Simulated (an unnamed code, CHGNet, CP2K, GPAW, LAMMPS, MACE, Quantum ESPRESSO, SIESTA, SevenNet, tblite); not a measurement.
**Forces in glassy 67SiO2-13Li2O-10Na2O-10SrO (mol %) (113 atoms), program by program**

Aim: forces, pressure and gap of glassy 67SiO2-13Li2O-10Na2O-10SrO (mol %) (113 atoms) at one geometry, from other programs and methods, against plane-wave PBE.

Results are calculated, not measured.

**1. The structure**

The cell holds 113 atoms (26 Si, 10 Li, 8 Na, 4 Sr and 65 O), with edges of 11.37, 11.37 and 11.37 Å. Recipe: 113 atoms (26 Si, 10 Li, 8 Na, 4 Sr, 65 O) placed at random at 2.59 g/cm³, melted at 4000 K for 10 ps at fixed volume with the Morse and Coulomb pair potential with partial charges (Pedone, Malavasi, Menziani, Cormack and Segre, J. Phys. Chem. B 110, 11780 (2006)). Quenched from 4000 K to 300 K at 25 K/ps and fixed volume, held 10 ps at zero pressure. The density is 2.68 g/cm³.

**2. The reference input**

Quantum ESPRESSO 7.5: Kohn-Sham DFT, PBE, SSSP efficiency 1.3.0 pseudopotentials, plane waves. Its input, pw.in:

```
&control
  calculation = 'scf'
  pseudo_dir = './pseudo'
  outdir = './tmp'
  disk_io = 'none'
  tprnfor = .true.
  tstress = .true.
/
&system
  ibrav = 0
  nat = 113
  ntyp = 5
  ecutwfc = 60
  ecutrho = 480
  nosym = .true.
  occupations = 'smearing'
  smearing = 'fd'
  degauss = 0.003675
/
&electrons
  conv_thr = 5.6e-07
  electron_maxstep = 100
  mixing_beta = 0.4
  mixing_mode = 'plain'
  diagonalization = 'david'
/
ATOMIC_SPECIES
Si 28.085 Si.upf
Li 6.940 Li.upf
Na 22.990 Na.upf
Sr 87.620 Sr.upf
O 15.999 O.upf
CELL_PARAMETERS angstrom
11.37190 0.00000 0.00000
0.00000 11.37190 0.00000
0.00000 0.00000 11.37190
ATOMIC_POSITIONS crystal
Si 0.44680 0.09179 0.85680
Si 0.84295 0.28718 0.00274
Si 0.98044 0.63761 0.43453
Si 0.61324 0.15505 0.07248
[... 107 atom lines left out ...]
O 0.42833 0.57042 0.09417
O 0.95888 0.11322 0.69874
K_POINTS gamma
```

```console
$ OMP_NUM_THREADS=1 mpirun -np 4 pw.x -in pw.in > output.txt
```

The job ended after 4.8 min (4 MPI ranks of Arm Neoverse V2, shared host; peak memory 5 GiB).

It converged with an r.m.s. force component of 1.3 eV/Å and a pressure of 4.1 GPa.

Its highest filled and lowest empty levels lie 2.88 eV apart on its k-points.

**3. What was run beside it**

- CHGNet: machine-learned potential, published weights.
- CP2K 2026.2: Gaussian basis with GTH pseudopotentials and a plane-wave density; labels give functional, basis (MOLOPT sets; SR short-range, UZH the newer set with its own potentials), grid cutoff/relative cutoff and solver (OT: orbital transformation; TRS4, TC2, SIGN: linear-scaling purification with its sparsity filter), or its built-in tight binding.
- GPAW 26.7.0: PAW with atomic orbitals (LCAO), plane waves or a real-space grid of spacing h.
- MACE: machine-learned potential, published weights.
- Quantum ESPRESSO 7.5: plane waves; labels (QE) give functional, pseudopotential set and cutoffs of waves/density.
- SIESTA 5.4.2: numerical atomic orbitals, whose automatically made sets are far from complete, with PseudoDojo norm-conserving potentials that we converted to its format (checked against plane waves on the same files for H, C, O, Si, Ge and Ca alone); labels give functional, basis size, energy shift and mesh cutoff.
- SevenNet: machine-learned potential, published weights.
- tblite 0.8.0: extended tight binding, driven from Python.

All use the same cell and atoms, and the electronic-structure runs the same k-mesh.

**4. Side by side**

Differences are against the reference: forces as r.m.s. over components, share as that over the reference's r.m.s. force, slope as the fitted ratio of a run's forces to the reference's.

```csv
run,"Δ force, r.m.s. (meV/Å)",share (%),slope,Δ pressure (GPa),Δ gap (eV),cores,CPU time,memory (GiB)
reference,-,-,-,-,-,4,19 min,5.0
CHGNet r2SCAN potential,309,23.2,0.805,-4.17,-,1,-,-
"CP2K PBE, DZVP-MOLOPT-SR, 800/50 Ry, diagonalisation",150,11.2,0.975,-0.174,-0.073,4,-,-
"CP2K PBE, SZV-MOLOPT-SR, 800/50 Ry, SIGN filter 1e-03, SCF 1e-04 (coarse)",1115,83.7,1.521,20.0,-,2,-,-
"CP2K PBE, SZV-MOLOPT-SR, 800/50 Ry, SIGN filter 1e-04, SCF 1e-05 (coarse)",1116,83.8,1.512,19.3,-,2,-,-
"CP2K PBE, SZV-MOLOPT-SR, 800/50 Ry, diagonalisation (coarse)",1109,83.2,1.509,19.6,-1.68,2,-,-
"GPAW PBE, LCAO dzp, h 0.16 Å",327,24.5,1.158,-,-0.0412,2,-,-
"GPAW PBE, LCAO dzp, h 0.18 Å",329,24.7,1.158,-,-0.0429,2,-,-
"GPAW PBE, LCAO sz(dzp), h 0.18 Å (coarse)",1219,91.5,1.509,-,-0.787,1,-,-
MACE MP-0b3 medium potential,79.4,5.96,0.963,-0.188,-,1,-,-
"QE PBE, gbrv-1.5, 40/200 Ry",31.4,2.36,0.985,0.012,0.0149,4,9.1 min,2.1
"SIESTA PBE, DZ, shift 0.01 Ry, mesh 500 Ry (coarse)",958,71.9,1.434,11.3,-0.911,2,-,-
"SIESTA PBE, DZP, shift 0.01 Ry, mesh 500 Ry",441,33.1,1.203,3.72,-0.412,4,-,-
"SIESTA PBE, DZP, shift 0.04 Ry, mesh 500 Ry (coarse)",303,22.7,1.133,-4.74,-0.448,2,-,-
"SIESTA PBE, SZ, shift 0.01 Ry, mesh 500 Ry (coarse)",1175,88.2,1.537,15.1,-1.75,1,-,-
"SIESTA PBE, SZ, shift 0.02 Ry, mesh 500 Ry (coarse)",954,71.6,1.471,7.97,-1.84,1,-,-
SevenNet l3i5 potential,48.2,3.62,0.987,-0.119,-,1,-,-
tblite IPEA1-xTB,630,47.3,0.699,-6.32,-,1,-,-
```

Rows marked coarse were listed beforehand as settings not expected to be converged; some can still land near the reference.

Runs without a result: CP2K GFN1-xTB, diagonalisation (not converged); tblite GFN2-xTB (not converged); SIESTA PBE, SZ, shift 0.02 Ry, mesh 500 Ry, order-N, radius 5.5 Å, eta -2.03 eV (stopped at the start); SIESTA PBE, SZ, shift 0.02 Ry, mesh 500 Ry, order-N, radius 3.5 Å, eta -2.03 eV (stopped at the start); CP2K PBE, SZV-MOLOPT-SR, 800/50 Ry, SIGN filter 1e-06, SCF 1e-06 (cut off at its time limit).

CPU time is summed over cores on shared hosts, so it is rough.

**5. What came out**

Forces lie from 2.4 % (QE PBE, gbrv-1.5, 40/200 Ry) to 91 % (GPAW PBE, LCAO sz(dzp), h 0.18 Å, coarse) of the reference's r.m.s. force of 1.3 eV/Å away from it. Other PBE runs on plane waves or a grid: QE PBE, gbrv-1.5, 40/200 Ry 2.4 % of the r.m.s. force; the reference has errors of its own, so differences under a few per cent don't tell which side is nearer the exact PBE result. The PBE runs in local orbitals, coarse settings apart, differ by 11 % (CP2K PBE, DZVP-MOLOPT-SR, 800/50 Ry, diagonalisation) to 33 % (SIESTA PBE, DZP, shift 0.01 Ry, mesh 500 Ry); basis, grid and potentials can all enter. Tight binding differs by 47 % (tblite IPEA1-xTB); it is another model, with fitted parameters of its own, and the xTB methods hold dispersion.

Machine-learned potentials differ by 3.6 % (SevenNet l3i5 potential) to 23 % (CHGNet r2SCAN potential); they were trained on other programs' data, some at another functional. IPEA1-xTB was fitted to ionisation energies and electron affinities, not to forces or charges. Runs with settings chosen to be coarse differ by 23 % (SIESTA PBE, DZP, shift 0.04 Ry, mesh 500 Ry) to 91 % (GPAW PBE, LCAO sz(dzp), h 0.18 Å), their programs' other errors included. SIESTA PBE, DZP, shift 0.01 Ry, mesh 500 Ry stiffens the forces by a factor of 1.20 while following their directions (correlation 0.977); the slopes of the 5 SIESTA runs lie between 1.13 and 1.54. From GPAW PBE, LCAO dzp, h 0.18 Å to the finer GPAW PBE, LCAO dzp, h 0.16 Å the share goes from 24.7 to 24.5 %, so the grid isn't what parts these runs from the reference. Pressures at PBE, coarse settings apart, lie -0.17 to +3.72 GPa from the reference's. Gaps at PBE, coarse settings apart, lie -0.41 to +0.01 eV from the reference's.

**Limits.** Periodic xTB results under one method name differ between programs and library versions. The potentials hold different valence shells: 636 electrons in the reference, 600 in GPAW; this bears on differences. The reference's pressure holds the uncorrected Pulay stress of its 60 Ry basis, so small pressure differences may be the reference's own error. Machine-learned potentials mimic data converged in k, so the reference's own k-point error enters their differences. The quench rate of 25 K/ps is many orders above laboratory rates, so the cell is likely richer in defects and strain than a real sample. The network of bonds at the start is that of the classical potential that made the cell, and needn't be the one that DFT or experiment would give. The reference's stress is far from hydrostatic: its diagonal is 3.7, 2.6, 5.8 GPa, compression counted positive. The electronic-structure runs sample only Γ, in a cell whose shortest periodic width is 11 Å. Where levels are smeared, the DFT runs use Fermi–Dirac occupations at 580 K (0.05 eV), and energies are free energies. The reference's cutoffs and mesh weren't converged further here.

[Logs are printed without paths, hosts, clocks, repeated set-up lines and the standing remarks that a program may print on its own settings, such as how far it seeks lower states.]

[Hosts, paths, dates, database ids (printed as entryN), source tags and the programs' standing remarks are cut or masked in the printed files.]

[Cells were taken only where this reference lay near another plane-wave run.]
